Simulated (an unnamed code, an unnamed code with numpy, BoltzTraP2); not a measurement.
# CdTe: hole mobility, acoustic against temperature, fitted and tested on a withheld row

The database entry behind the starting cell differs from later determinations by our own check (an axis about 1.1 % short against later determinations), so it need not match the best structure at ambient conditions.

System: CdTe, 1 Cd and 1 Te in the cell, space group F-43m. Cell as run: a = 4.533, b = 4.533, c = 4.533 Å, angles 60.0, 60.0, 60.0°, 2 atoms. From the study “What limits the mobility in CdTe”.

Method: DFT LDA, scalar-relativistic, plane waves, PAW (unnamed code). Settings shared by all rows: cutoff 420 eV. The relaxation-time mobilities include in-scattering, computed again from the inputs after a first pass without it. The continuum model cannot tell whether a carrier traps itself on a few atoms, as holes do in many halides and oxides. Two models stand side by side: the polaron model dresses the carrier and counts polar modes alone, while the relaxation-time model keeps the bare mass and adds acoustic and impurity scattering, so their mobilities need not agree. Hellwarth's formula also reads low where kT is well under the phonon energy, by about 3kT/2ħω. These are closed-form models on parabolic, isotropic bands, good for trends.

Models at n = N_ionised = 1e16 cm^-3; no intervalley or optical deformation scattering.

The table, with one value held back:

| temperature (K) | hole mobility, acoustic (cm²/Vs) |
| --- | --- |
| 100 | 9100 |
| 150 | 4950 |
| 200 | 3220 |
| 300 | 1750 |
| 400 | ? |
| 500 | 814 |
| 700 | 491 |

Q: Fit the rows given and predict the hole mobility, acoustic at temperature = 400 K.

**Law.** Phonon-limited mobilities often follow a power of the temperature over a limited range, a straight line of ln μ against ln T. Only rows from 200 K up are used. In symbols, ln μ = c0 + c1 ln T, with hole mobility, acoustic in cm²/Vs.

**Fit.** Least squares on 4 rows: the means are 5.94195 for ln T and 7.11072 for ln μ; the sums about the means are Sxx = 0.916402 and Sxy = -1.37535. So c1 = Sxy/Sxx = -1.5008 and c0 = 7.11072 − c1 × 5.94195 = 16.028.

| temperature (K) | ln T | ln μ | computed | fit | computed − fit |
| --- | --- | --- | --- | --- | --- |
| 200 | 5.2983 | 8.0771 | 3220 | 3217.3 | 2.7 |
| 300 | 5.7038 | 7.4674 | 1750 | 1750.6 | -0.6 |
| 500 | 6.2146 | 6.7020 | 814 | 813.3 | 0.7 |
| 700 | 6.5511 | 6.1964 | 491 | 490.8 | 0.2 |

The exponent is c1 = -1.5, so μ goes as T^-1.5 over this range. This recovers the T^(−3/2) law that the deformation-potential formula has built in.

**Prediction.** At temperature = 400 K, ln T = 5.9915, the fit gives ln μ = 7.0360, so the law predicts 1136.8 cm²/Vs. The computed value is 1140 cm²/Vs, 3.2 above the prediction (0.3 % of it). The row lies between fitted rows, so this is an interpolation.

Measured cost of this study's runs, whether or not they are used above (LDA, CdTe, 2 atoms), all on 2 threads of AMD EPYC 9R45 (Zen 5), shared host:

| program | run | k-mesh | cutoff | dense mesh | runs | wall time |
| --- | --- | --- | --- | --- | --- | --- |
| unnamed code | SCF | 6×6×6 | 420 eV | – | 1 | 0.98 s |
| unnamed code | SCF | 8×8×8 | 420 eV | – | 1 | 1 s |
| unnamed code | SCF, dense-mesh levels and bands, from a saved state | 8×8×8 | 420 eV | 18×18×18 | 1 | 4.9 s |
| unnamed code | SCF and states at listed k-points, from a saved state | 8×8×8 | 420 eV | – | 1 | 3.5 s |
| BoltzTraP2 | BoltzTraP2 interpolation and integration | – | – | 18×18×18 | 1 | 5.2 s |
| unnamed code | SCF and states at listed k-points | 6×6×6 | 420 eV | – | 4 | 0.72 to 1.2 s each |
| unnamed code | relaxation of atoms and states at listed k-points | 6×6×6 | 420 eV | – | 2 | 3.3 to 3.5 s each |
| unnamed code | DFPT phonons | 8×8×8 | 420 eV | – | 1 | 23 s |

[Hosts, paths, dates, database ids (printed as entryN), source tags and the programs' standing remarks are cut or masked in the printed files.]
